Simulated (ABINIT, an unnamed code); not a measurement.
## CsH (Fm-3m): elastic constants by linear response

How stiff is CsH (Fm-3m), and how do its ions respond?

Method: DFT LDA, scalar-relativistic, plane waves, PseudoDojo norm-conserving pseudopotentials, in ABINIT 10.8.3.

The database entry behind the starting cell differs from later determinations by our own check (0.1 to 0.3 % short, probably kX units), so it need not match the best structure at ambient conditions.

## Step 1: The structure

The structure is cubic, space group Fm-3m (No. 225). Conventional cell: a = 6.094 Å, b = 6.094 Å, c = 6.094 Å, α = 90.00°, β = 90.00°, γ = 90.00°. Nearest to Cs lie 6 H at 3.05 Å. Nearest to H lie 6 Cs at 3.05 Å. Farther neighbours are not listed.

## Step 2: Relaxation

The harmonic expansion needs vanishing forces, and a free crystal bears no stress, so cell and atoms are brought to rest. Stress is more sensitive to the basis than forces are: the last 3 Ha under the cutoff are smoothed with ecutsm.

The starting cell comes from a relaxation made beforehand in the unnamed code (LDA, PseudoDojo NC).

File relax.abi:

```
# relaxation
ionmov 2
optcell 2
dilatmx 1.08
ntime 40
tolmxf 1.0d-05
tolvrs 1.0d-14
prtwf 0
prtden 0
chksymtnons 0

# basis, mesh and filling
ecut 39.0
ecutsm 3.0
ngkpt 6 6 6
nshiftk 1
shiftk 0.0 0.0 0.0
istwfk *1
occopt 1
nband 5
nstep 100
diemac 9.0
prtebands 0
prtgsr 0
useylm 1

# cell and atoms
acell 3*1.0 Angstrom
rprim 
    -3.04717251 0.0 3.04717251
    0.0 3.04717251 3.04717251
    -3.04717251 3.04717251 0.0
ntypat 2
znucl 55 1
natom 2
typat 1 2
xred 
    0.0 0.0 0.0
    0.5 0.5 0.5
pp_dirpath "./pseudo"
pseudos "Cs.upf, H.upf"
```

On the command line:

```console
$ OMP_NUM_THREADS=1 mpirun -n 2 abinit relax.abi > relax.log
```

Numbers of over 12 decimals in the logs are rounded to 6 here.

relax.abo, the main output file:

```text
[banners, grids, parts of the stress and lines that vanish by symmetry left out]
- input  file    -> relax.abi
- output file    -> relax.abo
- root for input  files -> relaxi
[...]
Symmetries : space group Fm -3 m (#225); Bravais cF (face-center cubic)
[...]
mpw =        5642          nfft =      125000          nkpt =          16
[...]
== DATASET  1 ==================================================================
[...]
cutoff_energies: {ecut:  39.0, pawecutdg:  -1.0, }
[...]
ETOT  1  -24.000070516196    -2.400E+01 1.437E-02 3.137E+02
 ETOT  2  -24.027670959852    -2.760E-02 1.899E-05 4.468E+00
 ETOT  3  -24.028289286171    -6.183E-04 8.573E-06 3.354E-01
 ETOT  4  -24.028306815191    -1.753E-05 7.480E-07 6.946E-04
 ETOT  5  -24.028306894603    -7.941E-08 1.733E-08 8.572E-05
[...]
ETOT 11  -24.028306901974    -8.882E-14 7.858E-16 6.768E-13
 ETOT 12  -24.028306901974     2.167E-13 8.074E-17 6.473E-15
 At SCF step   12       vres2   =  6.47E-15 < tolvrs=  1.00E-14 =>converged.
[...]
sigma(1 1)= -6.37375357E-08  sigma(3 2)=  0.00000000E+00
  sigma(2 2)= -6.37375357E-08  sigma(3 1)=  0.00000000E+00
  sigma(3 3)= -6.37375357E-08  sigma(2 1)=  0.00000000E+00
[...]
convergence: {deltae:  2.167E-13, res2:  6.473E-15, residm:  8.074E-17, diffor: null, }
etotal    :  -2.40283069E+01
[...]
At Broyd/MD step   1, gradients are converged :
[...]
sigma(1 1)= -6.37375357E-08  sigma(3 2)=  0.00000000E+00
  sigma(2 2)= -6.37375357E-08  sigma(3 1)=  0.00000000E+00
  sigma(3 3)= -6.37375357E-08  sigma(2 1)=  0.00000000E+00
[...]
- sigma(1 1)= -1.87522304E-03  sigma(3 2)=  0.00000000E+00
- sigma(2 2)= -1.87522304E-03  sigma(3 1)=  0.00000000E+00
- sigma(3 3)= -1.87522304E-03  sigma(2 1)=  0.00000000E+00
[...]
fcart     -0.0000000000E+00 -0.0000000000E+00 -0.0000000000E+00
           strten     -6.3737535681E-08 -6.3737535681E-08 -6.3737535681E-08
================================================================================

[key lines of the parts left out:]
pressure_GPa:   1.8752E-03
Total energy (etotal) [Ha]= -2.40283069019742E+01
```

The job ended after 19 s (2 MPI ranks of Arm Neoverse N1, shared host).

Little changed from the start: no atom moved by 0.005 Å and no cell edge by 0.1 %.

This step gave:

| Item | Value |
| --- | --- |
| volume per atom | 28.29 Å³ |
| pressure | 0.001875 GPa |

## Step 3: Ground state

First-order wavefunctions inherit every error of the ground state, hence the very tight tolvrs. The mesh is shifted off Γ, since shifted meshes converge sums over the zone faster. ecutsm smooths the kinetic energy at the cutoff, which the strain response needs since the basis changes with the cell.

File gs.abi:

```
# ground state
tolvrs 1.0d-16
prtden 1
prtwf 1

# basis, mesh and filling
ecut 39.0
ecutsm 3.0
ngkpt 4 4 4
nshiftk 4
shiftk 
    0.5 0.5 0.5
    0.5 0.0 0.0
    0.0 0.5 0.0
    0.0 0.0 0.5
istwfk *1
occopt 1
nband 5
nstep 100
diemac 9.0
prtebands 0
prtgsr 0
useylm 1

# cell and atoms
acell 3*1.0 Angstrom
rprim 
    -3.047172512 0.0 3.047172512
    0.0 3.047172512 3.047172512
    -3.047172512 3.047172512 0.0
ntypat 2
znucl 55 1
natom 2
typat 1 2
xred 
    0.0 0.0 0.0
    0.5 0.5 0.5
pp_dirpath "./pseudo"
pseudos "Cs.upf, H.upf"
```

On the command line:

```console
$ OMP_NUM_THREADS=1 mpirun -n 2 abinit gs.abi > gs.log
```

gs.abo, the main output file:

```text
[banners, grids, parts of the stress and lines that vanish by symmetry left out]
- input  file    -> gs.abi
- output file    -> gs.abo
- root for input  files -> gsi
[...]
Symmetries : space group Fm -3 m (#225); Bravais cF (face-center cubic)
[...]
mpw =        4468          nfft =      110592          nkpt =          10
[...]
== DATASET  1 ==================================================================
[...]
cutoff_energies: {ecut:  39.0, pawecutdg:  -1.0, }
[...]
ETOT  1  -23.998529411906    -2.400E+01 2.284E-02 2.767E+02
 ETOT  2  -24.027756014780    -2.923E-02 9.881E-06 3.747E+00
 ETOT  3  -24.028325533139    -5.695E-04 1.319E-05 2.776E-01
 ETOT  4  -24.028342388396    -1.686E-05 7.642E-07 5.784E-04
 ETOT  5  -24.028342472928    -8.453E-08 2.041E-08 8.181E-05
[...]
ETOT 13  -24.028342482994    -9.237E-14 1.013E-17 3.799E-16
 ETOT 14  -24.028342482993     1.215E-12 7.292E-19 5.308E-17
 At SCF step   14       vres2   =  5.31E-17 < tolvrs=  1.00E-16 =>converged.
[...]
sigma(1 1)=  4.83671284E-07  sigma(3 2)=  0.00000000E+00
  sigma(2 2)=  4.83671284E-07  sigma(3 1)=  0.00000000E+00
  sigma(3 3)=  4.83671284E-07  sigma(2 1)=  0.00000000E+00
[...]
convergence: {deltae:  1.215E-12, res2:  5.308E-17, residm:  7.292E-19, diffor: null, }
etotal    :  -2.40283425E+01
[...]
sigma(1 1)=  4.83671284E-07  sigma(3 2)=  0.00000000E+00
  sigma(2 2)=  4.83671284E-07  sigma(3 1)=  0.00000000E+00
  sigma(3 3)=  4.83671284E-07  sigma(2 1)=  0.00000000E+00
[...]
- sigma(1 1)=  1.42301005E-02  sigma(3 2)=  0.00000000E+00
- sigma(2 2)=  1.42301005E-02  sigma(3 1)=  0.00000000E+00
- sigma(3 3)=  1.42301005E-02  sigma(2 1)=  0.00000000E+00
[...]
fcart     -0.0000000000E+00 -0.0000000000E+00 -0.0000000000E+00
           strten      4.8367128361E-07  4.8367128361E-07  4.8367128361E-07
================================================================================

[key lines of the parts left out:]
pressure_GPa:  -1.4230E-02
```

The job ended after 12 s (2 MPI ranks; 24 s of CPU time).

Read from the output:

* pressure: -0.01423 GPa

The cell stands at -0.014 GPa, close enough for phonons.

## Step 4: The gap at rest

Empty bands on the ground state's density check that the gap assumed so far is there in this cell.

File gap.abi:

```
# empty bands on the ground state's density
iscf -2
getden_filepath "gso_DEN"
tolwfr 1.0d-12
nbdbuf 2
prtwf 0

# basis, mesh and filling
ecut 39.0
ecutsm 3.0
ngkpt 6 6 6
nshiftk 1
shiftk 0.0 0.0 0.0
istwfk *1
occopt 1
nband 9
nstep 100
diemac 9.0
prtebands 0
prtgsr 0
useylm 1

# cell and atoms
acell 3*1.0 Angstrom
rprim 
    -3.047172512 0.0 3.047172512
    0.0 3.047172512 3.047172512
    -3.047172512 3.047172512 0.0
ntypat 2
znucl 55 1
natom 2
typat 1 2
xred 
    0.0 0.0 0.0
    0.5 0.5 0.5
pp_dirpath "./pseudo"
pseudos "Cs.upf, H.upf"
```

On the command line:

```console
$ OMP_NUM_THREADS=1 mpirun -n 2 abinit gap.abi > gap.log
```

gap.abo, the main output file:

```text
[banners, grids, parts of the stress and lines that vanish by symmetry left out]
- input  file    -> gap.abi
- output file    -> gap.abo
- root for input  files -> gapi
[...]
Symmetries : space group Fm -3 m (#225); Bravais cF (face-center cubic)
[...]
mpw =        4477          nfft =      110592          nkpt =          16
[...]
== DATASET  1 ==================================================================
[...]
cutoff_energies: {ecut:  39.0, pawecutdg:  -1.0, }
[...]
-outvars: echo values of variables after computation
            acell      1.8897261259E+00  1.8897261259E+00  1.8897261259E+00 Bohr
================================================================================
```

The job ended after 16 s (2 MPI ranks; 32 s of CPU time).

This step gave:

```
gap on the k-mesh : 1.753 eV
```

In this cell the gap on the mesh is 1.8 eV, direct, so fixed occupations hold.

## Step 5: Linear response at Γ

The derivative of the wavefunctions by k comes first, since the response to a field is built on it; then the field and the displacements that symmetry doesn't supply are solved at q = 0. Strain perturbations add the elastic tensor; with an inversion centre the piezoelectric one vanishes.

It reads the wavefunctions written in step 3.

File dfpt_gamma.abi:

```
ndtset 2

# common to the responses
getwfk_filepath "gso_WFK"
kptopt 2
nqpt 1
qpt 0.0 0.0 0.0
asr 0
chneut 0

# d/dk
rfelfd1 2
rfdir1 1 1 1
iscf1 -3
tolwfr1 1.0d-20

# displacements, field, strain
rfphon2 1
rfatpol2 1 2
rfdir2 1 1 1
rfelfd2 3
getddk2 1
rfstrs2 3
tolvrs2 1.0d-10
prtwf2 0

# basis, mesh and filling
ecut 39.0
ecutsm 3.0
ngkpt 4 4 4
nshiftk 4
shiftk 
    0.5 0.5 0.5
    0.5 0.0 0.0
    0.0 0.5 0.0
    0.0 0.0 0.5
istwfk *1
occopt 1
nband 5
nstep 100
diemac 9.0
prtebands 0
prtgsr 0
useylm 1

# cell and atoms
acell 3*1.0 Angstrom
rprim 
    -3.047172512 0.0 3.047172512
    0.0 3.047172512 3.047172512
    -3.047172512 3.047172512 0.0
ntypat 2
znucl 55 1
natom 2
typat 1 2
xred 
    0.0 0.0 0.0
    0.5 0.5 0.5
pp_dirpath "./pseudo"
pseudos "Cs.upf, H.upf"
```

On the command line:

```console
$ OMP_NUM_THREADS=1 mpirun -n 2 abinit dfpt_gamma.abi > dfpt_gamma.log
```

dfpt_gamma.abo, the main output file:

```text
[banners, grids, parts of the stress and lines that vanish by symmetry left out]
- input  file    -> dfpt_gamma.abi
- output file    -> dfpt_gamma.abo
- root for input  files -> dfpt_gammai
[...]
DATASET    1 : space group Fm -3 m (#225); Bravais cF (face-center cubic)
[...]
nfft =      110592          nkpt =         128
[...]
DATASET    2 : space group Fm -3 m (#225); Bravais cF (face-center cubic)
[...]
nfft =      110592          nkpt =         128
[...]
== DATASET  1 ==================================================================
[...]
cutoff_energies: {ecut:  39.0, pawecutdg:  -1.0, }
[...]
-  1.00000   1.00000  180309                  znucl, zion, pspdat
[...]
Perturbation : derivative vs k along direction   1
[...]
-ETOT  1  -10.129818541762     -1.013E+01 6.956E-01 0.000E+00
 ETOT  2  -10.135548364097     -5.730E-03 9.287E-03 0.000E+00
 ETOT  3  -10.135708305026     -1.599E-04 2.261E-04 0.000E+00
 ETOT  4  -10.135715727965     -7.423E-06 1.737E-05 0.000E+00
 ETOT  5  -10.135716160497     -4.325E-07 4.002E-07 0.000E+00
[...]
At SCF step   18   max residual=  9.97E-21 < tolwfr=  1.00E-20 =>converged.
[...]
Perturbation : derivative vs k along direction   2
[...]
-ETOT  1  -10.129818541625     -1.013E+01 6.956E-01 0.000E+00
[...]
At SCF step   18   max residual=  9.97E-21 < tolwfr=  1.00E-20 =>converged.
[...]
Perturbation : derivative vs k along direction   3
[...]
-ETOT  1  -10.129818541487     -1.013E+01 6.956E-01 0.000E+00
[...]
At SCF step   18   max residual=  9.97E-21 < tolwfr=  1.00E-20 =>converged.
[...]
1        1       1.9282484080   -0.0000000000
     1        2      -0.9641242040   -0.0000000000
     1        3      -0.9641242040    0.0000000000
     2        1      -0.9641242040   -0.0000000000
     2        2       1.9282484080   -0.0000000000
     2        3       0.9641242040   -0.0000000000
     3        1      -0.9641242040    0.0000000000
     3        2       0.9641242040   -0.0000000000
     3        3       1.9282484080   -0.0000000000
[...]
== DATASET  2 ==================================================================
[...]
cutoff_energies: {ecut:  39.0, pawecutdg:  -1.0, }
[...]
Perturbation : displacement of atom   1   along direction   1
[...]
-ETOT  1  0.803763     -6.194E+02 3.474E+00 5.955E+01
[...]
At SCF step   10       vres2   =  1.17E-12 < tolvrs=  1.00E-10 =>converged.
[...]
Perturbation : displacement of atom   2   along direction   1
[...]
-ETOT  1  0.776166     -6.276E+01 1.324E-01 1.616E+03
[...]
At SCF step   10       vres2   =  5.51E-11 < tolvrs=  1.00E-10 =>converged.
[...]
Perturbation : homogeneous electric field along direction   1
[...]
-ETOT  1  -62.508700919973     -6.251E+01 1.326E+00 2.416E+04
[...]
At SCF step   12       vres2   =  2.11E-12 < tolvrs=  1.00E-10 =>converged.
[...]
-ETOT  1   3.663240     -1.584E+01 1.062E+02 2.238E+04
[...]
At SCF step   11       vres2   =  4.74E-11 < tolvrs=  1.00E-10 =>converged.
[...]
-ETOT  1   3.663293     -1.584E+01 1.062E+02 2.238E+04
[...]
-ETOT  1   3.663207     -1.584E+01 1.062E+02 2.238E+04
[...]
-ETOT  1  0.574241     -8.464E+00 2.617E+00 3.325E+03
[...]
-ETOT  1  0.574628     -8.463E+00 2.617E+00 3.326E+03
[...]
At SCF step   10       vres2   =  1.09E-11 < tolvrs=  1.00E-10 =>converged.
[...]
-ETOT  1  0.574238     -8.464E+00 2.617E+00 3.325E+03
[...]
ETOT  9  6.16542610689844E-02 -7.067E-11 6.682E-12 1.126E-08
 ETOT 10  6.16542610626250E-02 -6.359E-12 5.582E-13 1.162E-11
 At SCF step   10       vres2   =  1.16E-11 < tolvrs=  1.00E-10 =>converged.
[...]
Dielectric tensor, in cartesian coordinates,
[...]
1    4   1    4         3.4916430216        -0.0000000000
   1    4   2    4         0.0000000000        -0.0000000000
   1    4   3    4         0.0000000000        -0.0000000000
   2    4   1    4         0.0000000000        -0.0000000000
   2    4   2    4         3.4916430216        -0.0000000000
   2    4   3    4        -0.0000000000        -0.0000000000
   3    4   1    4         0.0000000000        -0.0000000000
   3    4   2    4        -0.0000000000        -0.0000000000
   3    4   3    4         3.4916430216        -0.0000000000
  Effective charges, in cartesian coordinates,
[...]
1    1   1    4         1.1483428688         0.0000000000
   2    1   1    4        -0.0000000000         0.0000000000
   3    1   1    4         0.0000000000         0.0000000000
   1    2   1    4        -1.1272736304         0.0000000000
   2    2   1    4         0.0000000000         0.0000000000
[...]
Effective charges, in cartesian coordinates,
[...]
Rigid-atom elastic tensor , in cartesian coordinates,
[...]
Rigid-atom proper piezoelectric tensor, in cartesian coordinates,
[...]
2    4   2    6         0.0000000000         0.0000000000
   2    4   3    6         0.0000000000         0.0000000000
   3    4   1    5         0.0000000000         0.0000000000
   3    4   2    5         0.0000000000         0.0000000000
   3    4   3    5         0.0000000000         0.0000000000
   3    4   1    6         0.0000000000         0.0000000000
   3    4   2    6         0.0000000000         0.0000000000
   3    4   3    6         0.0000000000         0.0000000000
  Phonon wavevector (reduced coordinates) :  0.00000  0.00000  0.00000
 Phonon energies in Hartree :
[...]
Phonon frequencies in cm-1    :
- -8.649133E-02 -8.649082E-02 -8.648929E-02  4.541365E+02  4.541365E+02
-  4.541365E+02
  Phonon at Gamma, with non-analyticity in the
[...]
Phonon energies in Hartree :
[...]
Phonon frequencies in cm-1    :
- -8.649133E-02 -8.649082E-02  5.641371E-01  4.541365E+02  4.541365E+02
-  7.229699E+02
  Phonon at Gamma, with non-analyticity in the
[...]
Phonon energies in Hartree :
[...]
Phonon frequencies in cm-1    :
- -8.649133E-02 -8.648929E-02  5.641369E-01  4.541365E+02  4.541365E+02
-  7.229699E+02
  Phonon at Gamma, with non-analyticity in the
[...]
Phonon energies in Hartree :
[...]
Phonon frequencies in cm-1    :
- -8.649082E-02 -8.648929E-02  5.641368E-01  4.541365E+02  4.541365E+02
-  7.229699E+02
[...]
fcart2     0.0000000000E+00  0.0000000000E+00  0.0000000000E+00
           strten2     0.0000000000E+00  0.0000000000E+00  0.0000000000E+00
================================================================================
```

Run time: 11 min. Hardware: 2 MPI ranks; 22 min of CPU time.

This step gave:

```
miss of the charge sum rule                                       : 0.02107 e
largest acoustic frequency at the zone centre before the sum rule : -0.09 cm⁻¹
highest optical zone-centre mode (no LO-TO term)                  : 454.1 cm⁻¹
lowest optical zone-centre mode                                   : 454.1 cm⁻¹
mean high-frequency dielectric constant                           : 3.492
largest Born charge in size (third of the trace)                  : 1.148 e
```

Born charge (rows field, columns displacement), before the sum rule (e), principal values of the symmetric part by kind of site:

```
atom  atoms with these values    low  middle   high   mean
 Cs1                        1   1.15    1.15   1.15   1.15
  H2                        1  -1.13   -1.13  -1.13  -1.13
```

In full for Cs1:

```
1.15 0.00 0.00
0.00 1.15 0.00
0.00 0.00 1.15
```

High-frequency dielectric tensor:

```
3.49 0.00 0.00
0.00 3.49 0.00
0.00 0.00 3.49
```

The acoustic modes at Γ come out as far as 0.1 cm⁻¹ from zero, where they should vanish, a small numerical error; the Born charges miss their sum rule by 0.021 e, which is fair.

[end of part 1 of 3]

[Host names and launcher messages were left out of these logs when they were recorded.]

[Logs are printed without paths, hosts, clocks, repeated set-up lines and the standing remarks that a program may print on its own settings, such as how far it seeks lower states.]

[Hosts, paths, dates, database ids (printed as entryN), source tags and the programs' standing remarks are cut or masked in the printed files.]
